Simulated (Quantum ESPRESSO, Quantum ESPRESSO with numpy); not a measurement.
# Band extrema and thermoelectric coefficients of CsBr, part 3 of 3

Aim: where do the bands of CsBr have their extrema, how heavy are electrons and holes, and what Seebeck coefficient follows?

Quantum ESPRESSO 7.5; DFT LDA, scalar-relativistic, plane waves, PseudoDojo norm-conserving pseudopotentials.

So far, gap on the ground-state mesh (eV): step 2 (a first look on a coarse mesh) 4.13; step 3 (ground state) 4.13.

The database entry behind the starting cell differs from later determinations by our own check (0.1 to 0.3 % short, probably kX units), so it need not match the best structure at ambient conditions.

## (5) Effective masses

Central differences along 13 directions give the curvature at each extremum. Two step lengths are used, which the caption names.

The input, bands.in:

```
&CONTROL
  verbosity = 'high'
  calculation = 'bands'
  prefix      = 'x'
  outdir      = './tmp'
  pseudo_dir  = './pseudo'
/
&SYSTEM
  nbnd = 16
  ibrav       = 0
  nat         = 2
  ntyp        = 2
  ecutwfc     = 48.0
  occupations = 'fixed'
/
&ELECTRONS
  diago_full_acc = .true.
  diago_thr_init = 1.0d-9
  conv_thr         = 1.0d-12
  mixing_beta      = 0.7
  electron_maxstep = 100
/
ATOMIC_SPECIES
 Cs    132.9055  Cs.upf
 Br     79.9040  Br.upf
CELL_PARAMETERS angstrom
     4.286000000    0.000000000    0.000000000
     0.000000000    4.286000000    0.000000000
     0.000000000    0.000000000    4.286000000
ATOMIC_POSITIONS crystal
 Cs     0.000000000   0.000000000   0.000000000
 Br     0.500000000   0.500000000   0.500000000
K_POINTS crystal
 212
   0.000000000  0.000000000  0.000000000 1
   0.005457105  0.000000000  0.000000000 1
   0.000000000  0.005457105  0.000000000 1
   0.000000000  0.000000000  0.005457105 1
   0.003858756  0.003858756  0.000000000 1
   0.003858756 -0.003858756  0.000000000 1
   0.003858756  0.000000000  0.003858756 1
   0.003858756  0.000000000 -0.003858756 1
      [... 204 more points cut here ...]
```

Run with:

```console
$ OMP_NUM_THREADS=1 mpirun -n 4 pw.x -nk 4 -in bands.in > bands.out
```

Log:

```text
[banner, memory and clock lines left out]
Program PWSCF v.7.5

     Atomic positions and unit cell read from directory:
     ./tmp/x.save/

     Message from routine setup:
     using ibrav=0 with symmetry is DISCOURAGED, use correct ibrav instead

     G-vector sticks info

     bravais-lattice index     =            0
     lattice parameter (alat)  =       8.0994  a.u.
     unit-cell volume          =     531.3163 (a.u.)^3
     number of atoms/cell      =            2
     number of atomic types    =            2
     number of electrons       =        16.00
     number of Kohn-Sham states=           16
     kinetic-energy cutoff     =      48.0000  Ry
     charge density cutoff     =     192.0000  Ry
     Exchange-correlation= SLA  PW   NOGX NOGC
                           (   1   4   0   0   0   0   0)

     celldm(1)=   8.099366  celldm(2)=   0.000000  celldm(3)=   0.000000
     celldm(4)=   0.000000  celldm(5)=   0.000000  celldm(6)=   0.000000

     crystal axes: (cart. coord. in units of alat)
               a(1) = (   1.000000   0.000000   0.000000 )
               a(2) = (   0.000000   1.000000   0.000000 )
               a(3) = (   0.000000   0.000000   1.000000 )

     reciprocal axes: (cart. coord. in units 2 pi/alat)
               b(1) = (  1.000000  0.000000  0.000000 )
               b(2) = (  0.000000  1.000000  0.000000 )
               b(3) = (  0.000000  0.000000  1.000000 )

     PseudoPot. # 1 for Cs read from file:
     ./pseudo/Cs.upf
     Pseudo is Norm-conserving + core correction, Zval =  9.0
     Using radial grid of 2328 points,  8 beta functions with:
                l(1) =   0
                l(2) =   0
                l(3) =   1
                l(4) =   1
                l(5) =   2
                l(6) =   2
                l(7) =   3
                l(8) =   3

     PseudoPot. # 2 for Br read from file:
     ./pseudo/Br.upf
     Pseudo is Norm-conserving + core correction, Zval =  7.0
     Using radial grid of 1084 points,  6 beta functions with:
                l(1) =   0
                l(2) =   0
                l(3) =   1
                l(4) =   1
                l(5) =   2
                l(6) =   2

     atomic species   valence    mass     pseudopotential
     Cs                9.00   132.90550     Cs( 1.00)
     Br                7.00    79.90400     Br( 1.00)

     48 Sym. Ops., with inversion, found

   Cartesian axes

     site n.     atom                  positions (alat units)
         1        Cs     tau(   1) = (   0.0000000   0.0000000   0.0000000  )
         2        Br     tau(   2) = (   0.5000000   0.5000000   0.5000000  )

   Crystallographic axes

     site n.     atom                  positions (cryst. coord.)
         1        Cs     tau(   1) = (  0.0000000  0.0000000  0.0000000  )
         2        Br     tau(   2) = (  0.5000000  0.5000000  0.5000000  )

     number of k points=   212
                       cart. coord. in units 2pi/alat
        k(    1) = (   0.0000000   0.0000000   0.0000000), wk =   0.0094340
        k(    2) = (   0.0054571   0.0000000   0.0000000), wk =   0.0094340
        k(    3) = (   0.0000000   0.0054571   0.0000000), wk =   0.0094340
        k(    4) = (   0.0000000   0.0000000   0.0054571), wk =   0.0094340
        k(    5) = (   0.0038588   0.0038588   0.0000000), wk =   0.0094340
        k(    6) = (   0.0038588  -0.0038588   0.0000000), wk =   0.0094340
        [...]

                       cryst. coord.
        k(    1) = (   0.0000000   0.0000000   0.0000000), wk =   0.0094340
        k(    2) = (   0.0054571   0.0000000   0.0000000), wk =   0.0094340
        k(    3) = (   0.0000000   0.0054571   0.0000000), wk =   0.0094340
        k(    4) = (   0.0000000   0.0000000   0.0054571), wk =   0.0094340
        k(    5) = (   0.0038588   0.0038588   0.0000000), wk =   0.0094340
        k(    6) = (   0.0038588  -0.0038588   0.0000000), wk =   0.0094340
        [...]

     Dense  grid:    23847 G-vectors     FFT dimensions: (  36,  36,  36)

     Dynamical RAM for                 wfc:       0.73 MB

     Dynamical RAM for     wfc (w. buffer):       0.73 MB

     Dynamical RAM for           str. fact:       0.73 MB

     Dynamical RAM for           local pot:       0.00 MB

     Dynamical RAM for          nlocal pot:       2.28 MB

     Dynamical RAM for                qrad:       5.34 MB

     Dynamical RAM for          rho,v,vnew:       2.16 MB

     Dynamical RAM for           G-vectors:       1.55 MB

     Dynamical RAM for          h,s,v(r/c):       0.05 MB

     Dynamical RAM for          <psi|beta>:       0.01 MB

     Dynamical RAM for                 psi:       1.46 MB

     Dynamical RAM for                hpsi:       1.46 MB

     Dynamical RAM for      wfcinit/wfcrot:       1.46 MB

     The potential is recalculated from file :
     ./tmp/x.save/charge-density

     Starting wfcs are    9 randomized atomic wfcs +    7 random wfcs

     Band Structure Calculation
     Davidson diagonalization with overlap

     Computing kpt #:     1  of    53 on this pool

     Computing kpt #:     2  of    53 on this pool

     Computing kpt #:     3  of    53 on this pool

     Computing kpt #:     4  of    53 on this pool

     Computing kpt #:     5  of    53 on this pool

     Computing kpt #:     6  of    53 on this pool

     Computing kpt #:     7  of    53 on this pool

     Computing kpt #:     8  of    53 on this pool

     Computing kpt #:     9  of    53 on this pool

     Computing kpt #:    10  of    53 on this pool

     Computing kpt #:    11  of    53 on this pool

     Computing kpt #:    12  of    53 on this pool

     Computing kpt #:    13  of    53 on this pool

     Computing kpt #:    14  of    53 on this pool

     Computing kpt #:    15  of    53 on this pool

     Computing kpt #:    16  of    53 on this pool

[...]
Computing kpt #:    46  of    53 on this pool

     Computing kpt #:    47  of    53 on this pool

     Computing kpt #:    48  of    53 on this pool

     Computing kpt #:    49  of    53 on this pool

     Computing kpt #:    50  of    53 on this pool

     Computing kpt #:    51  of    53 on this pool

     Computing kpt #:    52  of    53 on this pool

     Computing kpt #:    53  of    53 on this pool

     ethr =  1.00E-09,  avg # of iterations = 61.7

     End of band structure calculation

          k = 0.0000 0.0000 0.0000 (  2945 PWs)   bands (ev):

   -16.9527  -9.6030  -3.4698  -3.4698  -3.4698   2.8333   2.8333   2.8333
     6.9672   7.5317   7.5317  11.9185  11.9185  11.9185  14.8555  14.8555

          k = 0.0055 0.0000 0.0000 (  2945 PWs)   bands (ev):

   -16.9527  -9.6030  -3.4699  -3.4698  -3.4698   2.8327   2.8333   2.8333
     6.9680   7.5319   7.5324  11.9182  11.9182  11.9186  14.8495  14.8560

          k = 0.0000 0.0055 0.0000 (  2945 PWs)   bands (ev):

   -16.9527  -9.6030  -3.4699  -3.4698  -3.4698   2.8327   2.8333   2.8333
     6.9680   7.5319   7.5324  11.9182  11.9182  11.9186  14.8495  14.8560

          k = 0.0000 0.0000 0.0055 (  2945 PWs)   bands (ev):

   -16.9527  -9.6030  -3.4699  -3.4698  -3.4698   2.8327   2.8333   2.8333
     6.9680   7.5319   7.5324  11.9182  11.9182  11.9186  14.8495  14.8560

     [... levels at further points cut ...]
          k = 0.0315-0.5315-0.5315 (  3002 PWs)   bands (ev):

   -16.8507  -9.5012  -4.0854  -4.0797  -3.2950   2.2268   2.2443   2.8085
     7.8876   8.1697   9.9566   9.9820  13.1799  13.3102  14.2377  14.3493

     XML data file, pseudopotentials, collected wavefunctions
```

It took 73 s on 4 MPI ranks of Intel Xeon Platinum 8259CL at 2.50GHz (Skylake/Cascade Lake), shared host; peak memory 0.08 GiB; 4.8 min of CPU time.

Numbers from this step:

```
gap                             : 4.134 eV
least direct gap at the extrema : 4.134 eV
```

Principal masses from central differences at 0.008 and 0.03 1/Å; none where several bands meet, where no mass tensor could be fitted or where the gap at the point is too small for a parabola; 0.04 and 0.08 1/Å away from Γ, extrapolated to zero step, since the plane-wave count jumps with k. Band extrema:

| band | point | k1 | k2 | k3 | valleys in the zone | degeneracy | E - E_VBM (eV) | direct gap there (eV) | m1 (m_e) | m2 (m_e) | m3 (m_e) | DOS mass of one valley (m_e) | conductivity mass (m_e) | non-parabolicity (1/eV) |
| --- | --- | --- | --- | --- | --- | --- | --- | --- | --- | --- | --- | --- | --- | --- |
| conduction | Γ | 0 | 0 | 0 | 1 | 1 | 4.134 | 4.134 | 0.291 | 0.291 | 0.291 | 0.291 | 0.291 | - |
| conduction | M | 0 | -0.5 | -0.5 | 3 | 1 | 5.005 | 5.01 | 0.322 | 0.647 | 0.647 | 0.513 | 0.484 | - |
| valence | Γ | 0 | 0 | 0 | 1 | 3 | 0 | 4.134 | - | - | - | - | - | - |
| valence | M | 0 | -0.5 | -0.5 | 3 | 1 | -0.005 | 5.01 | 0.504 | 3.62 | 3.62 | 1.88 | 1.18 | - |

Cartesian directions of the cell. Directional masses, by row:

| band | point | branch from the edge | offset from the edge (eV) | m along 100 (m_e) | m along 010 (m_e) | m along 001 (m_e) | m along 110 (m_e) | m along 101 (m_e) | m along 011 (m_e) | m along 111 (m_e) |
| --- | --- | --- | --- | --- | --- | --- | --- | --- | --- | --- |
| conduction | Γ | 1 | 0 | 0.291 | 0.291 | 0.291 | 0.291 | 0.291 | 0.291 | 0.291 |
| conduction | M | 1 | 0 | 0.322 | 0.646 | 0.646 | 0.43 | 0.43 | 0.647 | 0.484 |
| valence | Γ | 1 | 0 | 4 | 4 | 4 | 4.01 | 4.01 | 4.01 | 2.2 |
| valence | Γ | 2 | 0 | 4 | 4 | 4 | 1.8 | 1.8 | 1.8 | 2.2 |
| valence | Γ | 3 | 0 | 0.415 | 0.415 | 0.415 | 0.475 | 0.475 | 0.475 | 0.5 |
| valence | M | 1 | 0 | 0.504 | 3.63 | 3.63 | 0.884 | 0.884 | 3.63 | 1.18 |

The band alignment (eV, zero at the valence-band maximum):

|  | energy (eV) |
| --- | --- |
| conduction Γ | 4.13 |
| conduction M | 5.00 |
| valence Γ | 0.00 |
| valence Γ | 0.00 |
| valence Γ | 0.00 |
| valence M | -0.01 |

The refined gap is 4.134 eV, within a few meV of the value on the ground-state mesh. The valence top is threefold here, which spin–orbit coupling would split.

## (6) Transport from the interpolated bands

The bands are interpolated by star functions and summed on a fine mesh. With rigid bands and one relaxation time τ, the Seebeck coefficient is free of τ and the conductivities scale with it.

This step: DFT LDA, scalar-relativistic, plane waves, PseudoDojo norm-conserving pseudopotentials (Quantum ESPRESSO with numpy post-processing).

This step gave:

* hole density-of-states mass at 300 K: 7.84 m_e, all valleys
* electron density-of-states mass at 300 K: 0.282 m_e, all valleys; rough where light
* gap used: 4.134 eV

Rigid bands, constant relaxation time; rows that the mesh does not resolve are left out; x, y and z agree. Transport, by row, the first 40 of 48 rows:

| T (K) | doping (cm^-3, + holes) | mu - E_VBM (eV) | S x (uV/K) | sigma/tau x (1/(Ω m s)) | kappa_e/tau x (W/(m K s)) | S² sigma/tau x (W/(m K² s)) | R_H, B along z (cm³/C) | Lorenz number (1e-8 V²/K²) | conductivity mass (m_e) | minority/majority carriers | mean S with tau ~ 1/DOS (uV/K) |
| --- | --- | --- | --- | --- | --- | --- | --- | --- | --- | --- | --- |
| 300 | -1.00e21 | 4.878 | -26.5 | 5.74e19 | 4.22e14 | 4.03e10 | -0.00641 | 2.45 | 0.491 | 6.20e-83 | -6.4 |
| 300 | -3.00e20 | 4.623 | -23.1 | 2.33e19 | 1.71e14 | 1.25e10 | -0.0206 | 2.45 | 0.363 | 4.00e-78 | -0.7 |
| 300 | -1.00e20 | 4.383 | -44.7 | 8.25e18 | 5.88e13 | 1.65e10 | -0.0624 | 2.38 | 0.342 | 1.30e-73 | -26.5 |
| 300 | -3.00e19 | 4.248 | -87.6 | 2.65e18 | 1.76e13 | 2.03e10 | -0.209 | 2.22 | 0.319 | 8.10e-71 | -53.6 |
| 300 | -1.00e19 | 4.181 | -151.4 | 9.24e17 | 5.63e12 | 2.12e10 | -0.625 | 2.03 | 0.305 | 3.20e-69 | -108.5 |
| 300 | -3.00e18 | 4.135 | -241.1 | 2.83e17 | 1.63e12 | 1.65e10 | -2.09 | 1.92 | 0.298 | 6.30e-68 | -190.6 |
| 300 | -1.00e18 | 4.102 | -331.2 | 9.52e16 | 5.37e11 | 1.04e10 | -6.26 | 1.88 | 0.296 | 6.80e-67 | -278.2 |
| 300 | -1.00e17 | 4.04 | -527.5 | 9.56e15 | 5.34e10 | 2.66e9 | -62.5 | 1.86 | 0.295 | 7.40e-65 | -473.3 |
| 300 | 1.00e17 | 0.2227 | 967.8 | 1.32e15 | 7.17e9 | 1.23e9 | 47.2 | 1.81 | 2.14 | 7.40e-65 | 893.6 |
| 300 | 1.00e18 | 0.1632 | 769.4 | 1.32e16 | 7.17e10 | 7.80e9 | 4.72 | 1.81 | 2.14 | 7.40e-67 | 695.2 |
| 300 | 3.00e18 | 0.1347 | 674.7 | 3.95e16 | 2.15e11 | 1.80e10 | 1.57 | 1.81 | 2.14 | 8.30e-68 | 600.6 |
| 300 | 1.00e19 | 0.1035 | 571.1 | 1.32e17 | 7.17e11 | 4.30e10 | 0.472 | 1.81 | 2.14 | 7.40e-69 | 497 |
| 300 | 3.00e19 | 0.0749 | 476.8 | 3.95e17 | 2.15e12 | 8.97e10 | 0.157 | 1.82 | 2.14 | 8.10e-70 | 402.8 |
| 300 | 1.00e20 | 0.0428 | 374.4 | 1.31e18 | 7.15e12 | 1.84e11 | 0.0468 | 1.82 | 2.15 | 7.10e-71 | 300.7 |
| 300 | 3.00e20 | 0.0119 | 283.5 | 3.88e18 | 2.13e13 | 3.12e11 | 0.0154 | 1.83 | 2.18 | 7.10e-72 | 210.5 |
| 300 | 1.00e21 | -0.0271 | 191.4 | 1.23e19 | 6.86e13 | 4.52e11 | 0.0044 | 1.85 | 2.28 | 4.70e-73 | 121 |
| 600 | -1.00e21 | 4.868 | -52.1 | 5.71e19 | 8.69e14 | 1.55e11 | -0.00642 | 2.54 | 0.493 | 2.70e-41 | 9.2 |
| 600 | -3.00e20 | 4.607 | -52.2 | 2.27e19 | 3.48e14 | 6.20e10 | -0.0208 | 2.55 | 0.372 | 1.40e-38 | -0.4 |
| 600 | -1.00e20 | 4.373 | -86.1 | 8.20e18 | 1.11e14 | 6.08e10 | -0.0624 | 2.25 | 0.343 | 3.80e-36 | -51.7 |
| 600 | -3.00e19 | 4.227 | -154 | 2.59e18 | 3.20e13 | 6.14e10 | -0.209 | 2.06 | 0.326 | 2.20e-34 | -107.2 |
| 600 | -1.00e19 | 4.143 | -234.5 | 8.86e17 | 1.04e13 | 4.87e10 | -0.626 | 1.96 | 0.318 | 3.30e-33 | -181.9 |
| 600 | -3.00e18 | 4.07 | -332.6 | 2.69e17 | 3.08e12 | 2.97e10 | -2.09 | 1.91 | 0.315 | 4.50e-32 | -277.3 |
| 600 | -1.00e18 | 4.01 | -425.6 | 8.99e16 | 1.02e12 | 1.63e10 | -6.27 | 1.9 | 0.314 | 4.30e-31 | -369.4 |
| 600 | -1.00e17 | 3.89 | -623.3 | 9.00e15 | 1.02e11 | 3.50e9 | -62.7 | 1.89 | 0.313 | 4.40e-29 | -566.7 |
| 600 | 1.00e17 | 0.514 | 1060 | 9.96e14 | 8.10e9 | 1.12e9 | 39.1 | 1.36 | 2.83 | 4.40e-29 | 1010 |
| 600 | 1.00e18 | 0.3949 | 861.7 | 9.96e15 | 8.10e10 | 7.40e9 | 3.91 | 1.36 | 2.83 | 4.40e-31 | 811.8 |
| 600 | 3.00e18 | 0.3381 | 767 | 2.99e16 | 2.43e11 | 1.76e10 | 1.3 | 1.36 | 2.83 | 4.90e-32 | 717.2 |
| 600 | 1.00e19 | 0.2758 | 663.3 | 9.96e16 | 8.10e11 | 4.38e10 | 0.391 | 1.36 | 2.83 | 4.40e-33 | 613.5 |
| 600 | 3.00e19 | 0.2189 | 568.7 | 2.98e17 | 2.43e12 | 9.65e10 | 0.13 | 1.36 | 2.83 | 4.90e-34 | 519.1 |
| 600 | 1.00e20 | 0.1562 | 465.2 | 9.92e17 | 8.08e12 | 2.15e11 | 0.0389 | 1.36 | 2.84 | 4.40e-35 | 416.1 |
| 600 | 3.00e20 | 0.0981 | 371.4 | 2.95e18 | 2.41e13 | 4.07e11 | 0.0128 | 1.36 | 2.86 | 4.70e-36 | 323.7 |
| 600 | 1.00e21 | 0.0314 | 270.4 | 9.57e18 | 7.86e13 | 7.00e11 | 0.00369 | 1.37 | 2.94 | 3.90e-37 | 227.8 |
| 900 | -1.00e21 | 4.848 | -78.1 | 5.64e19 | 1.36e15 | 3.44e11 | -0.00644 | 2.67 | 0.499 | 2.90e-27 | 21.6 |
| 900 | -3.00e20 | 4.58 | -84.8 | 2.19e19 | 5.25e14 | 1.58e11 | -0.0211 | 2.66 | 0.386 | 3.10e-25 | -9.4 |
| 900 | -1.00e20 | 4.354 | -125.3 | 8.05e18 | 1.66e14 | 1.26e11 | -0.0626 | 2.29 | 0.35 | 1.70e-23 | -73.8 |
| 900 | -3.00e19 | 4.192 | -203.9 | 2.52e18 | 4.73e13 | 1.05e11 | -0.209 | 2.09 | 0.335 | 4.60e-22 | -148.2 |
| 900 | -1.00e19 | 4.085 | -289.9 | 8.55e17 | 1.55e13 | 7.18e10 | -0.627 | 2.01 | 0.33 | 5.50e-21 | -231.3 |
| 900 | -3.00e18 | 3.984 | -390.4 | 2.58e17 | 4.61e12 | 3.94e10 | -2.09 | 1.98 | 0.327 | 6.80e-20 | -330.5 |
| 900 | -1.00e18 | 3.896 | -484.1 | 8.63e16 | 1.53e12 | 2.02e10 | -6.27 | 1.97 | 0.327 | 6.30e-19 | -423.8 |
| 900 | -1.00e17 | 3.716 | -682.1 | 8.63e15 | 1.53e11 | 4.02e9 | -62.7 | 1.97 | 0.326 | 6.40e-17 | -621.6 |

Mean of the diagonal. Table of Seebeck coefficient by p-type doping:

| p-type doping (cm^-3) | 300 K (μV/K) | 600 K (μV/K) | 900 K (μV/K) |
| --- | --- | --- | --- |
| 1.0e17 | 968 | 1060 | 1099 |
| 1.0e18 | 769 | 862 | 900 |
| 3.0e18 | 675 | 767 | 806 |
| 1.0e19 | 571 | 663 | 702 |
| 3.0e19 | 477 | 569 | 607 |
| 1.0e20 | 374 | 465 | 504 |
| 3.0e20 | 284 | 371 | 409 |
| 1.0e21 | 191 | 270 | 306 |

The density of states has structure finer than the step of the table below, so its rows give means over 0.25 eV, whole bins alone (the curve runs from -1.5 to 5.62 eV). Peaks (eV: height): -0.820: 7.83, -0.180: 11.3.

Table of density of states by energy, zero at the valence-band maximum; means over each step:

energy (eV), density of states (states/eV/cell) and a bar:
```
    -1.25        0.9 ####
    -1.00        3.9 #################
    -0.75        5.6 ########################
    -0.50        4.5 ####################
    -0.25        6.9 ##############################
     0.00        2.2 ##########
     0.25        0.0 
     0.50        0.0 
     0.75        0.0 
     1.00        0.0 
     1.25        0.0 
     1.50        0.0 
     1.75        0.0 
     2.00        0.0 
     2.25        0.0 
     2.50        0.0 
     2.75        0.0 
     3.00        0.0 
     3.25        0.0 
     3.50        0.0 
     3.75        0.0 
     4.00        0.0 
     4.25        0.0 
     4.50        0.1 
     4.75        0.2 #
     5.00        0.6 ##
     5.25        1.2 #####
```

Settings: bands on 16×16×16 points, 1115 star functions (5 a point), sums on 96×96×96; no shift of the gap.

The thermal density-of-states mass of electrons, 0.28 mₑ, agrees with 0.29 mₑ from the curvature and the valley count.

## (7) Summary of results

```yaml
gap: 4.134 eV, direct
valence_band_maximum: Γ
conduction_band_minimum: Γ
electron_masses_m: 0.291, 0.291, 0.291
hole_masses_along_100_from_the_top_branch_down_m: 4, 4, 0.415
hole_masses_along_111_from_the_top_branch_down_m: 2.2, 2.2, 0.5
seebeck_coefficient_at_300_k_n_type_1e19_cm_minus3_x_y_z: -151, -151, -151 µV/K
seebeck_coefficient_at_300_k_p_type_1e19_cm_minus3_x_y_z: 571, 571, 571 µV/K
```

**Reading.** CsBr has a direct gap of 4.13 eV at this level, from Γ to Γ, with conductivity masses of 0.29 mₑ (from the curvature) for electrons and 2.1 mₑ (thermal average) for holes. The conduction valley is nearly isotropic. The valence top is 3-fold degenerate, so holes have several branches whose masses depend on direction. Spin–orbit coupling, left out here, would split a branch off, which lowers the hole density of states and the p-type Seebeck coefficient. At 1e20 cm⁻³ and 300 K the power factor over τ is larger for holes, by a factor of 11; equal relaxation times are assumed, which favours heavy bands. Between 1e17 and 1e18 cm⁻³ the Seebeck coefficient of holes falls by 198 µV/K, the (k/e) ln 10 = 198 µV/K a decade of a non-degenerate gas. Holes in wide-gap halides tend to trap themselves and hop, and such crystals are hard to dope, so the p-type rows are formal. Semilocal functionals usually give gaps that are too small, and light masses that are too light along with them. Spin–orbit coupling is left out, which can shift and split bands of the heavier elements.

[Launcher and loader lines and one remark on files are left out of these logs.]

[Logs are printed without paths, hosts, clocks, repeated set-up lines and the standing remarks that a program may print on its own settings, such as how far it seeks lower states.]

[Hosts, paths, dates, database ids (printed as entryN), source tags and the programs' standing remarks are cut or masked in the printed files.]
